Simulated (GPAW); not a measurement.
# The (100) face of wurtzite AlN (16-atom slab): surface electronic structure, part 3 of 3

How far below the vacuum do the levels of the (100) face of wurtzite AlN (16-atom slab) lie, and where along the normal do they sit?

GPAW 26.7.0; DFT, PBEsol, PAW datasets of GPAW, plane waves, scalar-relativistic.

So far: Set-up; Relaxing the atoms; Layer-resolved bands, DOS and potential.

## (3) Layer-resolved bands, DOS and potential (continued)

Peaks of A(k,E) at the labelled points: for each region the eleven nearest the zero at most, each over 6 % of that point's highest, and the highest may be left out; weight and spread sum the levels within three half widths or 0.3 eV, so near peaks share levels. Peaks of the spectral function, the first 40 of 131 rows:

| point | weight on | E (eV) | A (1/eV) | weight near the peak | rms spread of levels (eV) |
| --- | --- | --- | --- | --- | --- |
| X | total | -4.11 | 7.074 | 7 | 0.248 |
| X | total | -3.83 | 8.13 | 6 | 0.166 |
| X | total | -3.35 | 3.766 | 3 | 0.309 |
| X | total | -2.99 | 3.924 | 3 | 0.229 |
| X | total | -2.83 | 3.839 | 2 | 0.108 |
| X | total | -2.15 | 7.498 | 5 | 0.149 |
| X | total | -1.89 | 6.524 | 7 | 0.259 |
| X | total | -1.57 | 5.636 | 4 | 0.165 |
| X | total | -1.05 | 2.938 | 1 | 0 |
| X | total | -0.21 | 4.397 | 2 | 0.022 |
| X | total | 4.05 | 4.369 | 2 | 0.007 |
| X | top | -5.53 | 1.325 | 0.77 | 0.092 |
| X | top | -4.53 | 0.953 | 0.747 | 0.207 |
| X | top | -3.85 | 2.086 | 1.541 | 0.152 |
| X | top | -3.35 | 1.052 | 0.805 | 0.261 |
| X | top | -2.79 | 0.91 | 0.36 | 0.091 |
| X | top | -2.15 | 2.197 | 1.31 | 0.133 |
| X | top | -1.55 | 0.949 | 0.629 | 0.17 |
| X | top | -1.05 | 0.636 | 0.208 | 0 |
| X | top | -0.21 | 1.942 | 0.911 | 0.022 |
| X | top | 4.05 | 1.852 | 0.86 | 0.007 |
| X | top | 5.51 | 1.356 | 0.845 | 0.116 |
| X | middle | -4.59 | 2.207 | 1.652 | 0.203 |
| X | middle | -4.17 | 2.278 | 2.383 | 0.258 |
| X | middle | -3.81 | 3.058 | 2.029 | 0.175 |
| X | middle | -2.99 | 2.021 | 1.199 | 0.172 |
| X | middle | -2.17 | 2.122 | 1.686 | 0.161 |
| X | middle | -1.87 | 2.761 | 2.637 | 0.248 |
| X | middle | -1.59 | 2.6 | 1.919 | 0.155 |
| X | middle | -1.05 | 1.088 | 0.375 | 0 |
| X | middle | -0.21 | 0.346 | 0.12 | 0.022 |
| X | middle | 4.05 | 0.272 | 0.106 | 0.007 |
| X | middle | 5.37 | 2.133 | 1.481 | 0.163 |
| Γ | total | -4.85 | 2.843 | 2 | 0.172 |
| Γ | total | -4.51 | 2.902 | 2 | 0.172 |
| Γ | total | -3.89 | 4.652 | 2 | 0.003 |
| Γ | total | -3.07 | 2.838 | 1 | 0 |
| Γ | total | -2.45 | 5.573 | 3 | 0.085 |
| Γ | total | -1.63 | 4.608 | 4 | 0.207 |
| Γ | total | -1.39 | 5.173 | 3 | 0.141 |

The planar mean, electrostatic potential oscillates, so the rows of the table below give means over windows of 1.37 Å about each position, cut where the curve ends. Its maxima inside the range that stand out by 2 % of the span (Å: eV): 6.9: -11.9, 8.2: 0.994, 9.6: -8.78, 11.0: 0.799, 12.4: -8.78, 13.7: 0.993, 15.1: -11.9. Its minima: 6.7: -12.4, 7.3: -14.0, 9.3: -12.2, 10.1: -12.3, 11.9: -12.3, 12.7: -12.2, 14.7: -14.0, 15.3: -12.4.

From the valence-band maximum. The planar mean, electrostatic potential by z; means over each step:

| z (Å) | planar mean, electrostatic potential (eV) |
| --- | --- |
| 0.69 | 5.68 |
| 2.06 | 5.68 |
| 3.43 | 5.67 |
| 4.79 | 5.35 |
| 6.17 | -3.98 |
| 7.54 | -7.84 |
| 8.91 | -5.78 |
| 10.28 | -6.61 |
| 11.65 | -6.14 |
| 13.02 | -6.26 |
| 14.39 | -7.22 |
| 15.76 | -4.77 |
| 17.12 | 5.29 |
| 18.50 | 5.67 |
| 19.86 | 5.68 |
| 21.23 | 5.68 |

The DOS has structure finer than the step of the table below, so its rows give means over 1 eV, whole bins alone (the curve runs from -16.7 to 6.53 eV). Peaks (eV: height): -12.3: 9.61, -4.9: 10.1, -2.7: 11.5, -1.2: 15.0, -0.1: 15.3, 5.4: 8.05, 6.2: 10.3.

Table of DOS by E, zero at the valence-band maximum; means over each step:

| E (eV) | DOS (states/eV/cell) |
| --- | --- |
| -16 | 0.0145 |
| -15 | 2.08 |
| -14 | 4.97 |
| -13 | 5.88 |
| -12 | 3.06 |
| -11 | 0 |
| -10 | 0 |
| -9 | 0 |
| -8 | 0 |
| -7 | 3.5e-5 |
| -6 | 2.61 |
| -5 | 8.16 |
| -4 | 5.23 |
| -3 | 7.34 |
| -2 | 9.53 |
| -1 | 10.5 |
| 0 | 4.66 |
| 1 | 0 |
| 2 | 0.00968 |
| 3 | 1.37 |
| 4 | 2.62 |
| 5 | 3.71 |
| 6 | 7.08 |

Electrostatic potential energy averaged over the atom's compensation charge by atom:

| atom | electrostatic potential energy averaged over the atom's compensation charge (eV) |
| --- | --- |
| Al1 | -63 |
| N2 | -180 |
| Al3 | -62 |
| N4 | -182 |
| N5 | -181 |
| Al6 | -62 |
| Al7 | -62 |
| N8 | -181 |
| Al9 | -62 |
| N10 | -181 |
| Al11 | -62 |
| N12 | -181 |
| Al13 | -62 |
| N14 | -182 |
| N15 | -180 |
| Al16 | -63 |

States with weight above 0.08 nearest the zero at X of the zone, within the window kept, -6.2 to 6.4 eV (levels that the program groups as degenerate share a row):

| E (eV) | weight, total | weight, top | weight, middle |
| --- | --- | --- | --- |
| -2.23 | 1.00 | 0.32 | 0.30 |
| -2.17 | 1.00 | 0.18 | 0.37 |
| -2.12 | 1.00 | 0.47 | 0.05 |
| -1.91 | 1.00 | 0.16 | 0.35 |
| -1.85 | 1.00 | 0.17 | 0.61 |
| -1.58 | 1.00 | 0.07 | 0.67 |
| -1.53 | 1.00 | 0.23 | 0.28 |
| -1.04 | 1.00 | 0.21 | 0.38 |
| -0.23 | 1.00 | 0.44 | 0.07 |
| -0.18 | 1.00 | 0.47 | 0.05 |

States with weight above 0.08 nearest the zero at Γ of the zone, within the window kept, -6.2 to 6.4 eV (levels that the program groups as degenerate share a row):

| E (eV) | weight, total | weight, top | weight, middle |
| --- | --- | --- | --- |
| -1.30 | 1.00 | 0.06 | 0.72 |
| -0.90 | 1.00 | 0.37 | 0.20 |
| -0.81 | 1.00 | 0.07 | 0.62 |
| -0.73 | 1.00 | 0.32 | 0.22 |
| -0.59 | 1.00 | 0.21 | 0.39 |
| -0.42 | 1.00 | 0.12 | 0.57 |
| -0.29 | 1.00 | 0.43 | 0.10 |
| -0.21 | 1.00 | 0.30 | 0.27 |
| -0.18 | 1.00 | 0.42 | 0.08 |
| -0.07 | 1.00 | 0.37 | 0.16 |

States with weight above 0.08 nearest the zero at Y of the zone, within the window kept, -6.2 to 6.4 eV (levels that the program groups as degenerate share a row):

| E (eV) | weight, total | weight, top | weight, middle |
| --- | --- | --- | --- |
| -3.31 | 2.00 | 0.57 | 0.53 |
| -2.16 | 1.00 | 0.00 | 0.08 |
| -2.16 | 1.00 | 0.89 | 0.08 |
| -1.96 | 2.00 | 0.47 | 0.86 |
| -1.66 | 2.00 | 0.17 | 1.26 |
| -1.46 | 2.00 | 0.10 | 1.53 |
| -1.42 | 2.00 | 0.70 | 0.43 |
| -1.01 | 2.00 | 0.22 | 1.06 |
| -0.43 | 2.00 | 0.79 | 0.26 |
| -0.20 | 2.00 | 0.71 | 0.32 |

States with weight above 0.08 nearest the zero at S of the zone, within the window kept, -6.2 to 6.4 eV (levels that the program groups as degenerate share a row):

| E (eV) | weight, total | weight, top | weight, middle |
| --- | --- | --- | --- |
| -2.98 | 2.00 | 0.64 | 0.45 |
| -2.67 | 2.00 | 0.17 | 1.23 |
| -1.95 | 2.00 | 0.44 | 0.63 |
| -1.61 | 2.00 | 0.20 | 1.42 |
| -1.60 | 2.00 | 0.85 | 0.14 |
| -1.22 | 2.00 | 0.15 | 0.95 |
| -1.13 | 1.00 | 0.00 | 0.19 |
| -1.13 | 1.00 | 0.78 | 0.18 |
| -0.01 | 2.00 | 0.89 | 0.15 |
| 3.88 | 2.00 | 0.77 | 0.21 |

The largest force component on a free atom is 0.018 eV/Å, so the atoms are at rest for these settings too.

## (4) Outcome

| Quantity | Value |
| --- | --- |
| ionisation potential | 5.68 eV |
| electron affinity (Kohn–Sham) | 3.10 eV |
| states held at the top | -0.18 eV at X (47 % on each face); -2.12 eV at X (47 % on each face) |

In words: The valence top of the (100) face of wurtzite AlN (16-atom slab) lies 5.68 eV below the vacuum and the lowest empty level 3.10 eV. The gap on the path is indirect, from a point between X and Γ to Γ. 2 levels of weight over 0.3 between −3.0 and 3.0 eV at the labelled points keep to the outer layers (over 36 % in the top region, under 6 % in the middle), as surface states do (in so thin a slab a quantum-well level with a node in the middle can look the same); of these the nearest to the zero is at -0.18 eV (X). The slab's own atoms span 9.0 Å, so bulk bands appear as a few quantum-well levels, and states of the two faces can mix. The affinity uses the Kohn–Sham gap, which is too small, so the true affinity is lower and the true ionisation potential usually higher.

Run times and hardware (GPAW, PBEsol, AlN, 16 atoms, cutoff 500 eV), all on 4 MPI ranks of Arm Neoverse V2, shared host:

| run | k-mesh | wall time |
| --- | --- | --- |
| relaxation | 8×4×1 | 8.7 min |
| SCF and bands | 8×6×1 | 3.5 min |

[Hosts, paths, dates, database ids (printed as entryN), source tags and the programs' standing remarks are cut or masked in the printed files.]

[Maps of the electrostatic potential energy from the unnamed code leave out the sawtooth potential of an applied field or a dipole correction, so their vacuum need not be flat; work functions include it.]
